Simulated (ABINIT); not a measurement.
## How the form of the self-energy moves the gap of BaSnF6 (R-3)

Aim: compare treatments of exchange, screening and correlation for the gap of BaSnF6 (R-3).

Main program and level: ABINIT 10.8.3; PBEsol and many-body steps on it, plane waves.

Most raw output is cut from this account.

## 1. The structure

The structure is trigonal, space group R-3 (No. 148). Conventional cell: a = 7.403 Å, b = 7.403 Å, c = 7.406 Å, α = 90.00°, β = 90.00°, γ = 120.00°. Nearest to Ba lie 12 F at 2.80 to 2.93 Å. Sn has 6 F at 1.98 Å nearest. Nearest to F lie 1 Sn at 1.98 Å and 2 Ba at 2.80 to 2.93 Å. Farther neighbours and most contacts between anions are not listed.

The cell and positions are those that the Materials Project relaxed with its own functionals (PBE, PBE+U or r2SCAN), kept fixed. Spin-orbit coupling is left out unless a step names it.

## 2. Empty states on the mesh, 2×2×2 mesh, 133 bands

This step: ABINIT 10.8.3; DFT, PBEsol, plane waves, norm-conserving pseudopotentials.

The sums over transitions need many empty states on a uniform mesh; this step solves for them.

The input, run.abi:

```
acell 3*1.0 Angstrom
rprim 
  3.701286472037 2.136938740979 2.468737320700
  -3.701286472037 2.136938740979 2.468737320700
  0.000000000000 -4.273877481957 2.468737320700
ntypat 3
znucl 56 50 9
natom 8
typat 1 2 3 3 3 3 3 3
xred 
  0.000000000000 0.000000000000 0.000000000000
  0.500000000000 0.500000000000 0.500000000000
  0.270237980000 0.163880790000 0.569378450000
  0.569378450000 0.270237980000 0.163880790000
  0.836119210000 0.430621550000 0.729762020000
  0.430621550000 0.729762020000 0.836119210000
  0.729762020000 0.836119210000 0.430621550000
  0.163880790000 0.569378450000 0.270237980000
pp_dirpath "pseudos"
pseudos "Ba.upf, Sn.upf, F.upf"
ecut 36
ngkpt 2 2 2
nshiftk 1
shiftk 0 0 0
kptopt 1
chksymbreak 0
iscf -2
irdden 1
istwfk *1
nband 133
nbdbuf 12
tolwfr 1e-09
nstep 60
prtvol 0
indata_prefix "in"
outdata_prefix "out"
tmpdata_prefix "tmp"
```

Command:

```
> OMP_NUM_THREADS=1 mpirun -n 4 abinit run.abi > log
```

The job ended after 41 s (4 MPI ranks of Arm Neoverse V1, shared host; peak memory 0.41 GiB; 2.7 min of CPU time).

This step gave:

| Property | Result |
| --- | --- |
| gap | 5.296 eV |
| k of the valence top | 0.5, 0, 0 |
| k of the conduction bottom | 0, 0, 0 |
| least direct gap | 5.308 eV |
| k points computed | 4 |
| lowest point of the top converged band, above the valence top | 45.30 eV |

On this mesh the gap is 5.296 eV.

The density comes from a self-consistent run that is not shown.

## 3. Screening, 2×2×2 mesh, 121 bands, screening to 122.5 eV

The RPA dielectric matrix is built and inverted for each q.

This step: RPA screening on PBEsol, plane waves, norm-conserving pseudopotentials.

Edit run.abi of step 2 so:

```diff
@@ -26,10 +26,11 @@
 chksymbreak 0
-iscf -2
-irdden 1
 istwfk *1
-nband 133
-nbdbuf 12
-tolwfr 1e-09
-nstep 60
-prtvol 0
+occopt 1
+irdwfk 1
+optdriver 3
+nband 121
+ecuteps 4.5
+inclvkb 2
+awtr 1
+symchi 1
 indata_prefix "in"
```

Run time: 42 s. Hardware: 4 MPI ranks; peak memory 1.3 GiB.

This step gave:

| Quantity | Value |
| --- | --- |
| ε∞ with local fields, on this mesh, along the program's q direction | 2.429 |
| the same without local fields | 2.651 |
| plasma frequency | 27.87 eV |
| plane waves in the screening matrix | 359 |

Local fields lower ε∞ by 8 %. On a Γ-centred mesh this coarse the value itself is usually too large, while a short band sum pulls it down.

## 4. G0W0, Godby-Needs plasmon pole

The self-energy is evaluated for the states that the input lists, and the levels follow from it, in one-shot runs by the linearised quasiparticle equation.

This step: G0W0 on PBEsol, plane waves, norm-conserving pseudopotentials.

Edit run.abi of step 3 so:

```diff
@@ -29,8 +29,17 @@
 irdwfk 1
-optdriver 3
+optdriver 4
 nband 121
+gwcalctyp 0
+ecutsigx 36
+symsigma 1
+nkptgw 2
+kptgw 
+  0.5000000000 0.0000000000 0.0000000000
+  0.0000000000 0.0000000000 0.0000000000
+bdgw 
+  32 35
+  31 36
 ecuteps 4.5
-inclvkb 2
-awtr 1
-symchi 1
+irdscr 1
+ppmodel 1
 indata_prefix "in"
```

The job ended after 16 s (4 MPI ranks; peak memory 0.91 GiB; 63 s of CPU time).

This step gave:

```
G0W0 gap on the points computed              : 8.862 eV
starting gap on the mesh                     : 5.296 eV
k of the valence top                         : 0.5, 0, 0
k of the conduction bottom                   : 0, 0, 0
Z at the valence top                         : 0.803
Z at the conduction bottom                   : 0.864
least direct G0W0 gap on the computed points : 8.903 eV
```

The gap on the mesh goes from 5.30 eV to 8.86 eV, a correction of +3.57 eV.

## 5. G0W0, Hybertsen-Louie plasmon pole

Edit run.abi of step 4 so:

```diff
@@ -43,3 +43,3 @@
 irdscr 1
-ppmodel 1
+ppmodel 2
 indata_prefix "in"
```

The job ended after 16 s (4 MPI ranks; peak memory 0.88 GiB).

This step gave:

* G0W0 gap on the points computed: 9.549 eV
* starting gap on the mesh: 5.296 eV
* k of the valence top: 0.5, 0, 0
* k of the conduction bottom: 0, 0, 0
* Z at the valence top: 0.88
* Z at the conduction bottom: 0.906
* least direct G0W0 gap on the computed points: 9.57 eV

Against G0W0 in ABINIT (2×2×2 mesh, 121 bands, screening to 122.5 eV, Godby-Needs plasmon pole), the gap moves by +0.687 eV.

## 6. G0W0, von der Linden-Horsch plasmon pole

Edit run.abi of step 5 so:

```diff
@@ -43,3 +43,3 @@
 irdscr 1
-ppmodel 2
+ppmodel 3
 indata_prefix "in"
```

Run time: 9.2 s. Hardware: 4 MPI ranks; peak memory 0.86 GiB; 36 s of CPU time.

This step gave:

```
G0W0 gap on the points computed              : 9.122 eV
starting gap on the mesh                     : 5.296 eV
k of the valence top                         : 0.5, 0, 0
k of the conduction bottom                   : 0, 0, 0
least direct G0W0 gap on the computed points : 9.162 eV
```

Against G0W0 in ABINIT (2×2×2 mesh, 121 bands, screening to 122.5 eV, Godby-Needs plasmon pole), the gap moves by +0.260 eV.

## 7. G0W0, Engel-Farid plasmon pole

Edit run.abi of step 6 so:

```diff
@@ -43,3 +43,3 @@
 irdscr 1
-ppmodel 3
+ppmodel 4
 indata_prefix "in"
```

Wall time 9.2 s (4 MPI ranks); peak memory 0.86 GiB.

This step gave:

- G0W0 gap on the points computed: 8.888 eV
- starting gap on the mesh: 5.296 eV
- k of the valence top: 0.5, 0, 0
- k of the conduction bottom: 0, 0, 0
- least direct G0W0 gap on the computed points: 8.931 eV

Against G0W0 in ABINIT (2×2×2 mesh, 121 bands, screening to 122.5 eV, Godby-Needs plasmon pole), the gap moves by +0.026 eV.

## 8. One-shot Hartree-Fock

This step: one-shot Hartree-Fock on PBEsol, plane waves, norm-conserving pseudopotentials.

Edit run.abi of step 7 so:

```diff
@@ -30,4 +30,4 @@
 optdriver 4
-nband 121
-gwcalctyp 0
+nband 37
+gwcalctyp 5
 ecutsigx 36
@@ -41,5 +41,4 @@
   31 36
-ecuteps 4.5
-irdscr 1
-ppmodel 4
+ixc_sigma 40
+fftgw 31
 indata_prefix "in"
```

It took 4.7 s on 4 MPI ranks; peak memory 0.21 GiB.

Numbers from this step:

```
quasiparticle gap on the points computed              : 17.46 eV
starting gap on the mesh                              : 5.296 eV
k of the valence top                                  : 0, 0, 0
k of the conduction bottom                            : 0, 0, 0
least direct quasiparticle gap on the computed points : 17.46 eV
```

Against G0W0 in ABINIT (2×2×2 mesh, 121 bands, screening to 122.5 eV, Godby-Needs plasmon pole), the gap moves by +8.598 eV.

## 9. Screening, 2×2×2 mesh, 121 bands, screening to 122.5 eV

This step: RPA screening on PBEsol, plane waves, norm-conserving pseudopotentials.

Edit run.abi of step 8 so:

```diff
@@ -29,16 +29,14 @@
 irdwfk 1
-optdriver 4
-nband 37
-gwcalctyp 5
-ecutsigx 36
-symsigma 1
-nkptgw 2
-kptgw 
-  0.5000000000 0.0000000000 0.0000000000
-  0.0000000000 0.0000000000 0.0000000000
-bdgw 
-  32 35
-  31 36
-ixc_sigma 40
-fftgw 31
+optdriver 3
+nband 121
+ecuteps 4.5
+inclvkb 2
+awtr 1
+symchi 1
+gwcalctyp 2
+nfreqre 16
+freqremax 40 eV
+nfreqim 8
+spmeth 1
+nomegasf 120
 indata_prefix "in"
```

It took 50 s on 4 MPI ranks; peak memory 2 GiB.

Numbers from this step:

* ε∞ with local fields, on this mesh, along the program's q direction: 2.430
* the same without local fields: 2.652
* plasma frequency: 27.87 eV
* plane waves in the screening matrix: 359

## 10. G0W0, contour deformation

This step: G0W0 on PBEsol, plane waves, norm-conserving pseudopotentials.

Edit run.abi of step 9 so:

```diff
@@ -29,14 +29,16 @@
 irdwfk 1
-optdriver 3
+optdriver 4
 nband 121
+gwcalctyp 2
+ecutsigx 36
+symsigma 1
+nkptgw 2
+kptgw 
+  0.5000000000 0.0000000000 0.0000000000
+  0.0000000000 0.0000000000 0.0000000000
+bdgw 
+  32 35
+  31 36
 ecuteps 4.5
-inclvkb 2
-awtr 1
-symchi 1
-gwcalctyp 2
-nfreqre 16
-freqremax 40 eV
-nfreqim 8
-spmeth 1
-nomegasf 120
+irdscr 1
 indata_prefix "in"
```

Elapsed: 11 s, on 4 MPI ranks; peak memory 1.3 GiB.

Numbers from this step:

- G0W0 gap on the points computed: 8.817 eV
- starting gap on the mesh: 5.296 eV
- k of the valence top: 0.5, 0, 0
- k of the conduction bottom: 0, 0, 0
- least direct G0W0 gap on the computed points: 8.86 eV

Against G0W0 in ABINIT (2×2×2 mesh, 121 bands, screening to 122.5 eV, Godby-Needs plasmon pole), the gap moves by −0.045 eV.

## 11. Screening, 2×2×2 mesh, 121 bands, screening to 122.5 eV

This step: RPA screening on PBEsol, plane waves, norm-conserving pseudopotentials.

Edit run.abi of step 10 so:

```diff
@@ -29,16 +29,11 @@
 irdwfk 1
-optdriver 4
+optdriver 3
 nband 121
-gwcalctyp 2
-ecutsigx 36
-symsigma 1
-nkptgw 2
-kptgw 
-  0.5000000000 0.0000000000 0.0000000000
-  0.0000000000 0.0000000000 0.0000000000
-bdgw 
-  32 35
-  31 36
 ecuteps 4.5
-irdscr 1
+inclvkb 2
+awtr 1
+symchi 1
+gwcalctyp 1
+nfreqre 0
+nfreqim 16
 indata_prefix "in"
```

The job ended after 80 s (4 MPI ranks; peak memory 1.4 GiB).

Numbers from this step:

| Item | Value |
| --- | --- |
| ε∞ with local fields, on this mesh, along the program's q direction | 2.429 |
| the same without local fields | 2.651 |
| plasma frequency | 27.87 eV |
| plane waves in the screening matrix | 359 |

## 12. G0W0, analytic continuation

This step: G0W0 on PBEsol, plane waves, norm-conserving pseudopotentials.

Edit run.abi of step 11 so:

```diff
@@ -29,11 +29,18 @@
 irdwfk 1
-optdriver 3
+optdriver 4
 nband 121
+gwcalctyp 1
+ecutsigx 36
+symsigma 1
+nkptgw 2
+kptgw 
+  0.5000000000 0.0000000000 0.0000000000
+  0.0000000000 0.0000000000 0.0000000000
+bdgw 
+  32 35
+  31 36
 ecuteps 4.5
-inclvkb 2
-awtr 1
-symchi 1
-gwcalctyp 1
-nfreqre 0
-nfreqim 16
+irdscr 1
+nomegasi 12
+omegasimax 25 eV
 indata_prefix "in"
```

It took 16 s on 4 MPI ranks; peak memory 1.2 GiB.

This step gave:

| Quantity | Value |
| --- | --- |
| G0W0 gap on the points computed | 8.734 eV |
| starting gap on the mesh | 5.296 eV |
| k of the valence top | 0.5, 0, 0 |
| k of the conduction bottom | 0, 0, 0 |
| least direct G0W0 gap on the computed points | 8.775 eV |

Against G0W0 in ABINIT (2×2×2 mesh, 121 bands, screening to 122.5 eV, Godby-Needs plasmon pole), the gap moves by −0.128 eV.

## 13. Side by side

Times are wall times on 4 MPI ranks of Arm Neoverse V1, shared host, good to a factor of about two. A run's time includes the screening step that it read.

| run | mesh | bands | screening cutoff (eV) | DFT gap (eV) | gap on the mesh (eV) | direct (eV) | ε∞ used | time |
| --- | --- | --- | --- | --- | --- | --- | --- | --- |
| G0W0, Godby-Needs plasmon pole | 2×2×2 | 121 | 122.5 | 5.296 | 8.862 | 8.903 | 2.43 | 58 s |
| G0W0, Hybertsen-Louie plasmon pole | 2×2×2 | 121 | 122.5 | 5.296 | 9.549 | 9.570 | 2.43 | 58 s |
| G0W0, von der Linden-Horsch plasmon pole | 2×2×2 | 121 | 122.5 | 5.296 | 9.122 | 9.162 | 2.43 | 52 s |
| G0W0, Engel-Farid plasmon pole | 2×2×2 | 121 | 122.5 | 5.296 | 8.888 | 8.931 | 2.43 | 52 s |
| one-shot Hartree-Fock | 2×2×2 | - | - | 5.296 | 17.460 | 17.460 | - | 4.7 s |
| G0W0, contour deformation | 2×2×2 | 121 | 122.5 | 5.296 | 8.817 | 8.860 | 2.43 | 60 s |
| G0W0, analytic continuation | 2×2×2 | 121 | 122.5 | 5.296 | 8.734 | 8.775 | 2.43 | 96 s |

## 14. Summary of results

```yaml
g0w0_godby_needs_plasmon_pole: 8.862 eV
g0w0_hybertsen_louie_plasmon_pole: 9.549 eV
g0w0_von_der_linden_horsch_plasmon_pole: 9.122 eV
g0w0_engel_farid_plasmon_pole: 8.888 eV
one_shot_hartree_fock: 17.460 eV
g0w0_contour_deformation: 8.817 eV
g0w0_analytic_continuation: 8.734 eV
known_limits: not at the basis limit; exchange with frozen shells missing; no spin-orbit coupling; coarse k mesh
```

What this shows: G0W0, Hybertsen-Louie plasmon pole: +0.687 eV against G0W0, Godby-Needs plasmon pole. G0W0, von der Linden-Horsch plasmon pole: +0.260 eV against G0W0, Godby-Needs plasmon pole. G0W0, Engel-Farid plasmon pole: +0.026 eV against G0W0, Godby-Needs plasmon pole. One-shot Hartree-Fock: +8.598 eV against G0W0, Godby-Needs plasmon pole. G0W0, contour deformation: −0.045 eV against G0W0, Godby-Needs plasmon pole. G0W0, analytic continuation: −0.128 eV against G0W0, Godby-Needs plasmon pole. Bare exchange alone opens the gap to 17.46 eV; against G0W0, correlation takes back 8.60 eV. Bands and cutoff are finite, so the gap is not at the basis limit. The miss can reach some tenths of an eV and take either sign; the mesh is an error of its own. In the G0W0 runs levels were corrected at 2 k points alone, so a gap called «on the mesh» is the least over those, and an edge elsewhere would be missed. The 2×2×2 mesh is coarse for this cell, which bears on the long-range parts of exchange and screening. The norm-conserving file of at least one element keeps a d shell over frozen s and p shells of the same row. Exchange with those shells is missing from the self-energy, an error of 0.3 to 0.9 eV in cases checked, whose sign depends on which edge lies on those atoms. The many-body steps are scalar-relativistic: spin-orbit coupling is not in them.

[Paths, hosts, dates, memory and timing lines, banners, echoed tables and standing remarks are left out of the program output.]

[Logs are printed without paths, hosts, clocks, repeated set-up lines and the standing remarks that a program may print on its own settings, such as how far it seeks lower states.]

[Runs of the session that timed out or met a known fault of the program may be left out.]

[Hosts, paths, dates, database ids (printed as entryN), source tags and the programs' standing remarks are cut or masked in the printed files.]

[G0W0 gaps are taken among the corrected bands and points alone; a level outside them can change the order at an edge.]

[Where the unnamed code stands beside ABINIT at settings called matched, ABINIT's density can come from a denser mesh and the files from another edition; pairs whose starting gaps differed by over 0.03 eV were left out, so agreement reads better than it is.]
